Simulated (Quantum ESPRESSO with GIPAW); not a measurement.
## Solid-state NMR of MgF2 by GIPAW

Aim: the magnetic shielding of every site in MgF2.

Program: Quantum ESPRESSO with GIPAW 8.0dev (patched build). Level of theory: DFT, PBEsol, plane-wave PAW (pslibrary 1.0.0 recipes), scalar-relativistic, GIPAW; a patched development version of the program. Results are calculated unless marked as measured.

## (1) Starting point

The structure is orthorhombic, space group Pnnm (No. 58). Conventional cell: a = 4.644 Å, b = 4.735 Å, c = 3.092 Å, α = 90.00°, β = 90.00°, γ = 90.00°. Nearest to Mg lie 6 F at 2.02 Å. F has 3 Mg at 2.02 Å nearest. Farther neighbours and most contacts between anions are not listed.

As a file:

```cif
data_structure
_symmetry_space_group_name_H-M 'P 1'
_symmetry_Int_Tables_number 1
_cell_length_a 4.6440
_cell_length_b 4.7350
_cell_length_c 3.0923
_cell_angle_alpha 90.000
_cell_angle_beta 90.000
_cell_angle_gamma 90.000
_cell_volume 68.00
loop_
_atom_site_label
_atom_site_type_symbol
_atom_site_fract_x
_atom_site_fract_y
_atom_site_fract_z
_atom_site_occupancy
Mg1 Mg 0.00000 0.00000 0.00000 1
Mg2 Mg 0.50000 0.50000 0.50000 1
F3 F 0.69760 0.69440 0.00000 1
F4 F 0.30240 0.30560 0.00000 1
F5 F 0.19760 0.80560 0.50000 1
F6 F 0.80240 0.19440 0.50000 1
```

The cell is a computed entry of the Materials Project; it need not be the form that is stable at ambient conditions.

This structure had its atoms relaxed beforehand (DFT, PBEsol, plane-wave PAW (pslibrary 1.0.0 recipes), Quantum ESPRESSO with GIPAW), starting from the database entry, since shieldings follow bond lengths closely.

## (2) Ground state

First the ground state. The response equations take the occupied wavefunctions as exact, so conv_thr is set much tighter than for an energy. No empty states are asked for: the response is solved without them. The mesh has a spacing of 0.34 Å⁻¹ at most. The PAW files were made with ld1.x from the pslibrary 1.0.0 recipes, with GIPAW reconstruction switched on (the recipe of F slightly mended, as the packaged one fails to give a sound file).

Input file scf.in:

```
&control
  calculation = 'scf'
  prefix = 'x'
  outdir = './tmp/'
  pseudo_dir = './'
/
&system
  ibrav = 0
  nat = 6
  ntyp = 2
  ecutwfc = 65
  ecutrho = 390
  nbnd = 24
/
&electrons
  conv_thr = 1.0d-10
  mixing_beta = 0.7
  electron_maxstep = 100
/
ATOMIC_SPECIES
  Mg 24.305 Mg.pbesol-spnl-kjpaw_psl.1.0.0-gipaw.UPF
  F 18.998 F.pbesol-n-kjpaw_psl.1.0.0-gipaw.UPF
CELL_PARAMETERS angstrom
  4.64397500 0.00000000 0.00000000
  0.00000000 4.73495300 0.00000000
  0.00000000 0.00000000 3.09233000
ATOMIC_POSITIONS crystal
  Mg 0.00000000 0.00000000 -0.00000000
  Mg 0.50000000 0.50000000 0.50000000
  F 0.69760289 0.69440436 -0.00000000
  F 0.30239711 0.30559564 -0.00000000
  F 0.19760289 0.80559564 0.50000000
  F 0.80239711 0.19440436 0.50000000
K_POINTS automatic
  4 4 6 1 1 1
```

On the command line:

```
> mpirun -np 4 pw.x -nk 4 -in scf.in > scf.out
```

What it wrote:

```text
using ibrav=0 with symmetry is DISCOURAGED, use correct ibrav instead

     bravais-lattice index     =            0
     lattice parameter (alat)  =       8.7758  a.u.
     unit-cell volume          =     458.8682 (a.u.)^3
     number of atoms/cell      =            6
     number of atomic types    =            2
     number of electrons       =        48.00
     number of Kohn-Sham states=           24
     kinetic-energy cutoff     =      65.0000  Ry
     charge density cutoff     =     390.0000  Ry
     scf convergence threshold =      1.0E-10
     mixing beta               =       0.7000
     number of iterations used =            8  plain     mixing
     Exchange-correlation= SLA-PW-PSX-PSC
                           (   1   4  10   8   0   0   0)
[...]
Mg               10.00    24.30500     Mg( 1.00)
     F                 7.00    18.99800     F ( 1.00)

      8 Sym. Ops., with inversion, found ( 4 have fractional translation)
[...]
number of k points=    12
[...]
Dense  grid:    59735 G-vectors     FFT dimensions: (  60,  60,  40)

     Smooth grid:    32461 G-vectors     FFT dimensions: (  48,  48,  30)

     Check: negative core charge=   -0.000017

     Initial potential from superposition of free atoms

     starting charge      47.9982, renormalised to      48.0000
     Starting wfcs are   26 randomized atomic wfcs

     Self-consistent Calculation

     iteration #  1     ecut=    65.00 Ry     beta= 0.70
     Davidson diagonalization with overlap
     ethr =  1.00E-02,  avg # of iterations =  2.0

     total energy              =    -516.73505492 Ry
     estimated scf accuracy    <       0.64118481 Ry

     iteration #  2     ecut=    65.00 Ry     beta= 0.70
     Davidson diagonalization with overlap
     ethr =  1.34E-03,  avg # of iterations =  4.0

     total energy              =    -516.93666969 Ry
     estimated scf accuracy    <       0.53550286 Ry

     iteration #  3     ecut=    65.00 Ry     beta= 0.70
     Davidson diagonalization with overlap
     ethr =  1.12E-03,  avg # of iterations =  2.0

     total energy              =    -517.03454729 Ry
     estimated scf accuracy    <       0.00294819 Ry

[...]
total energy              =    -517.03742724 Ry
[...]
iteration #  9     ecut=    65.00 Ry     beta= 0.70
     Davidson diagonalization with overlap
     ethr =  5.33E-10,  avg # of iterations =  2.0

     total energy              =    -517.03742730 Ry
     estimated scf accuracy    <          8.1E-10 Ry

     iteration # 10     ecut=    65.00 Ry     beta= 0.70
     Davidson diagonalization with overlap
     ethr =  1.70E-12,  avg # of iterations =  5.7

     End of self-consistent calculation
     [one-electron energies left out]

!    total energy              =    -517.03742731 Ry
     total all-electron energy =     -1597.318228 Ry
     estimated scf accuracy    <          4.4E-11 Ry

     The total energy is the sum of the following terms:
     one-electron contribution =    -286.42897027 Ry
     hartree contribution      =     160.12954947 Ry
     xc contribution           =     -72.77673445 Ry
     ewald contribution        =    -246.39392347 Ry
     one-center paw contrib.   =     -71.56734859 Ry

     convergence has been achieved in  10 iterations
[...]
JOB DONE.
```

Elapsed: 12 s, on 4 MPI ranks of Arm Neoverse N1, shared host; peak memory 0.37 GiB.

It converged in 10 cycles to an estimated accuracy of 4e-11 Ry, on 12 irreducible k-points.

## (3) Shieldings

The job finds the current that a weak uniform field induces (applied as a long wave, q_gipaw) and the field that this current makes at each nucleus. On atoms with p or d valence electrons much of the paramagnetic part arises close to the nucleus, where the PAW partial waves rebuild the true states. pawproj makes the reconstruction use the PAW data sets' own projectors.

Input file nmr.in:

```
&inputgipaw
  job = 'nmr'
  prefix = 'x'
  tmp_dir = './tmp/'
  restart_mode = 'from_scratch'
  verbosity = 'low'
  q_gipaw = 0.01
  spline_ps = .true.
  conv_threshold = 1.0d-11
  use_nmr_macroscopic_shape = .false.
  pawproj(1) = .true.
  pawproj(2) = .true.
/
```

On the command line:

```
> mpirun -np 4 gipaw.x -in nmr.in > nmr.out
```

What it wrote:

```text
[banner, memory and clock lines left out]
[a note of our patched build left out]

     Parallelizing q-star over 1 images

     IMPORTANT: XC functional enforced from input :
     Exchange-correlation= PBESOL
                           (   1   4  10   8   0   0   0)
     Any further DFT definition will be discarded
     Please, verify this is what you really want

     Check: negative core charge=   -0.000017
[...]
alpha_pv=    141.0345 eV

     spline_ps is .false., expect some extrapolation errors

     q-space interpolation up to    78.00 Rydberg

     GIPAW job: nmr
     NMR macroscopic correction: no
[...]
Computing the magnetic susceptibility     isolve=0    ethr=  0.1000E-10
     Starting from scratch
     k-point #    1 of    12      pool #  1    cpu time:       0.8
[...]
End of magnetic susceptibility calculation

     f-sum rule (1st term):
           -35.2733          0.0000          0.0000
             0.0000        -35.2753          0.0000
             0.0000          0.0000        -35.2862

     f-sum rule (2nd term):
            -1.7014          0.0000          0.0000
             0.0000         -1.6995          0.0000
             0.0000          0.0000         -1.6884

     f-sum rule (should be   -36.9712):
           -36.9747          0.0000          0.0000
             0.0000        -36.9748          0.0000
             0.0000          0.0000        -36.9746

[... susceptibilities left out ...]
     Contributions to the NMR chemical shifts: -------------------------------

     Macroscopic shape contribution in ppm:                    0.00
             0.0000          0.0000          0.0000
             0.0000          0.0000          0.0000
             0.0000          0.0000          0.0000

     Core contribution in ppm:

     Atom  1  Mg  pos: (  0.000000  0.000000  0.000000)  core sigma:         412.20
     Atom  2  Mg  pos: (  0.500000  0.509795  0.332940)  core sigma:         412.20
     Atom  3  F   pos: (  0.697603  0.708008  0.000000)  core sigma:         305.83
     Atom  4  F   pos: (  0.302397  0.311582  0.000000)  core sigma:         305.83
     Atom  5  F   pos: (  0.197603  0.821378  0.332940)  core sigma:         305.83
     Atom  6  F   pos: (  0.802397  0.198213  0.332940)  core sigma:         305.83

     Bare contribution in ppm:

     Atom  1  Mg  pos: (  0.000000  0.000000  0.000000)  bare sigma:          95.43
[...]
Atom  2  Mg  pos: (  0.500000  0.509795  0.332940)  bare sigma:          95.43
[...]
Atom  3  F   pos: (  0.697603  0.708008  0.000000)  bare sigma:         100.69
[...]
Atom  4  F   pos: (  0.302397  0.311582  0.000000)  bare sigma:         100.69
[...]
Atom  5  F   pos: (  0.197603  0.821378  0.332940)  bare sigma:         100.69
[...]
Atom  6  F   pos: (  0.802397  0.198213  0.332940)  bare sigma:         100.69
[...]
Diamagnetic contribution in ppm:

     Atom  1  Mg  pos: (  0.000000  0.000000  0.000000)  dia sigma:         169.17
[...]
Atom  2  Mg  pos: (  0.500000  0.509795  0.332940)  dia sigma:         169.17
[...]
Atom  3  F   pos: (  0.697603  0.708008  0.000000)  dia sigma:          43.43
[...]
Atom  4  F   pos: (  0.302397  0.311582  0.000000)  dia sigma:          43.43
[...]
Atom  5  F   pos: (  0.197603  0.821378  0.332940)  dia sigma:          43.43
[...]
Atom  6  F   pos: (  0.802397  0.198213  0.332940)  dia sigma:          43.43
[...]
Paramagnetic contribution in ppm:

     Atom  1  Mg  pos: (  0.000000  0.000000  0.000000)  para sigma:         254.22
[...]
Atom  2  Mg  pos: (  0.500000  0.509795  0.332940)  para sigma:         254.22
[...]
Atom  3  F   pos: (  0.697603  0.708008  0.000000)  para sigma:         206.32
[...]
Atom  4  F   pos: (  0.302397  0.311582  0.000000)  para sigma:         206.32
[...]
Atom  5  F   pos: (  0.197603  0.821378  0.332940)  para sigma:         206.32
[...]
Atom  6  F   pos: (  0.802397  0.198213  0.332940)  para sigma:         206.32
[...]
Paramagnetic US occ-occ contribution in ppm:

     Atom  1  Mg  pos: (  0.000000  0.000000  0.000000)  para_oo sigma:          -1.80
[...]
Atom  2  Mg  pos: (  0.500000  0.509795  0.332940)  para_oo sigma:          -1.80
[...]
Atom  3  F   pos: (  0.697603  0.708008  0.000000)  para_oo sigma:          -2.53
[...]
Atom  4  F   pos: (  0.302397  0.311582  0.000000)  para_oo sigma:          -2.53
[...]
Atom  5  F   pos: (  0.197603  0.821378  0.332940)  para_oo sigma:          -2.53
[...]
Atom  6  F   pos: (  0.802397  0.198213  0.332940)  para_oo sigma:          -2.53
[...]
Paramagnetic US L_R Q_R contribution in ppm:

     Atom  1  Mg  pos: (  0.000000  0.000000  0.000000)  para_lq sigma:        -366.08
[...]
Atom  2  Mg  pos: (  0.500000  0.509795  0.332940)  para_lq sigma:        -366.08
[...]
Atom  3  F   pos: (  0.697603  0.708008  0.000000)  para_lq sigma:        -302.38
[...]
Atom  4  F   pos: (  0.302397  0.311582  0.000000)  para_lq sigma:        -302.38
[...]
Atom  5  F   pos: (  0.197603  0.821378  0.332940)  para_lq sigma:        -302.38
[...]
Atom  6  F   pos: (  0.802397  0.198213  0.332940)  para_lq sigma:        -302.38
[...]
Total NMR chemical shifts in ppm: ---------------------------------------
     (adopting the Simpson convention for anisotropy and asymmetry)-----------

     Atom  1  Mg  pos: (  0.000000  0.000000  0.000000)  Total sigma:         563.14
           558.8163          3.5839         -0.0000
             3.5475        559.9459         -0.0000
             0.0000         -0.0000        570.6657

     Mg      1    anisotropy:     11.28    eta:    0.9598
[...]
Atom  2  Mg  pos: (  0.500000  0.509795  0.332940)  Total sigma:         563.14
[... its tensor is left out ...]
     Atom  3  F   pos: (  0.697603  0.708008  0.000000)  Total sigma:         351.36
           352.6013         19.3797         -0.0000
            19.4003        351.6288          0.0000
            -0.0000         -0.0000        349.8376

     F       3    anisotropy:     30.23    eta:    0.8493
[...]
Atom  4  F   pos: (  0.302397  0.311582  0.000000)  Total sigma:         351.36
[... its tensor is left out ...]
     Atom  5  F   pos: (  0.197603  0.821378  0.332940)  Total sigma:         351.36
[... its tensor is left out ...]
     Atom  6  F   pos: (  0.802397  0.198213  0.332940)  Total sigma:         351.36
[... its tensor is left out ...]
```

Run time: 3.8 min. Hardware: 4 MPI ranks; peak memory 0.29 GiB; 15 min of CPU time.

The f-sum rule is met to 0.0036 of 37.0 (0.010 %). Converged shieldings require that this miss be small, but a small miss does not prove them.

From the symmetric part of each tensor, with principal values σ11 ≤ σ22 ≤ σ33: σ_iso is their mean, the span is σ33 − σ11 and the skew 3(σ_iso − σ22)/span. (gipaw.x prints an anisotropy in another convention.)

| site | atom no. | atoms in cell | σ_iso (ppm) | span (ppm) | skew |
| --- | --- | --- | --- | --- | --- |
| Mg | 1 | 2 | 563.1 | 14.9 | 0.03 |
| F | 3 | 4 | 351.4 | 38.8 | 0.12 |

The macroscopic shape term is switched off. For a spherical sample the valence susceptibility of this run would add about 8 ppm to every site, a rough estimate, since the susceptibility converges slowly and lacks part of the PAW terms. Differences within the crystal don't depend on it, but shieldings of different compounds can't be compared to better than a few ppm without it.

In this run the largest span is that of F (site symmetry m), with principal values 332.7, 349.8 and 371.5 ppm.

How the isotropic values are made up (ppm). The core part is that of the free atom's core; bare is the current of the smooth valence states; the last two are what the PAW spheres add to the diamagnetic and the paramagnetic current:

| site | core | bare | reconstruction, dia | reconstruction, para |
| --- | --- | --- | --- | --- |
| Mg | 412.2 | 95.4 | 169.2 | -113.7 |
| F | 305.8 | 100.7 | 43.4 | -98.6 |

25Mg also has a quadrupolar coupling here. It is not given: on PAW files the efg job of this gipaw.x leaves out the augmentation charge of neighbouring atoms and can miss by tens of per cent.

## (4) From shieldings to shifts

A shielding is counted from the bare nucleus and a shift from a reference compound, with the opposite sign. A fitted line does better than one reference, as its slope takes up part of the functional's error.

To turn shieldings into shifts, lines fitted to measured solids are used. 19F: δ = (91.3 − σ) / 1.246, zero at CFCl3, fitted to 13 measured values, from BaF2, BaLiF3, CdF2, InF3, K3YF6, KF, LiF, NaF and YF3 and others, with a scatter of 7.0 ppm r.m.s. (this compound left out) (CaF2 and ScF3 fall off this line, as semilocal functionals put their cations' empty d or f shells too low, and are left out), on σ without the shape term. Kinds of site that fitted badly were split off after the misses were seen, so the scatter is that of the points kept.

Covalently bonded atoms count as neighbours within 1.18 times the sum of their radii. Otherwise a cation's neighbours lie within 1.2 times its shortest bond (1.3 for large cations, each anion's radius taken off where they differ), and an anion's are the cations that count it.

| site | atom no. | atoms in cell | surroundings | bonds (Å) | δ_iso (ppm) |
| --- | --- | --- | --- | --- | --- |
| Mg | 1 | 2 | MgF6 | 2.019 | - |
| F | 3 | 4 | bound to Mg3 | 2.019 | -208.8 |

Simulated spectrum, 19F MAS at 60 kHz, 16.4 T (657.3 MHz), lines broadened by 2 ppm; rigid lattice, with dipolar and J couplings left out: a single narrow line at -208.8 ppm.

## (5) Cost against result

Each row names what was changed: another mesh tests the sampling of the zone; another functional shows how far the paramagnetic term hangs on the exchange-correlation form.

Changes of σ_iso (ppm) against the run above (PBEsol, cutoffs 65 and 390 Ry, mesh 4×4×6, 16 min). Times are CPU times of pw.x and gipaw.x together, on 4 MPI ranks of Arm Neoverse N1, shared host; on a shared host they are rough.

| run | CPU time | f-sum miss | Mg | F |
| --- | --- | --- | --- | --- |
| mesh 5×5×7 | 43 min | 0.0037 | +0.0 | -0.1 |
| BLYP | 16 min | 0.0038 | +2.9 | +7.2 |

The largest move is +7.2 ppm, on F, from BLYP.

## (6) What came out

| Property | Result |
| --- | --- |
| 19F shift | -208.8 ppm |
| 25Mg shielding without shape term | 563.1 ppm |

19F has one site (bound to Mg3), with isotropic shift -208.8 ppm. Going to mesh 5×5×7 changes no isotropic shielding by more than 0.081 ppm, so the main run is converged in that respect. A higher cutoff was not carried through on these files. The largest change with the functional is 7.2 ppm in absolute shielding; part of that drops out once each functional has its own reference line. This build of gipaw.x prints that it is not audited and that its numbers are no references by themselves. It also reports spline_ps as false although the input sets it; why was not traced.

[Banner, clock, file and message-heading lines were taken out of the pw.x and gipaw.x logs.]

[Logs are printed without paths, hosts, clocks, repeated set-up lines and the standing remarks that a program may print on its own settings, such as how far it seeks lower states.]

[Hosts, paths, dates, database ids (printed as entryN), source tags and the programs' standing remarks are cut or masked in the printed files.]

[Where no reference line passes its bar on scatter, no shift is given, so a measured shift of this compound may stand uncompared.]
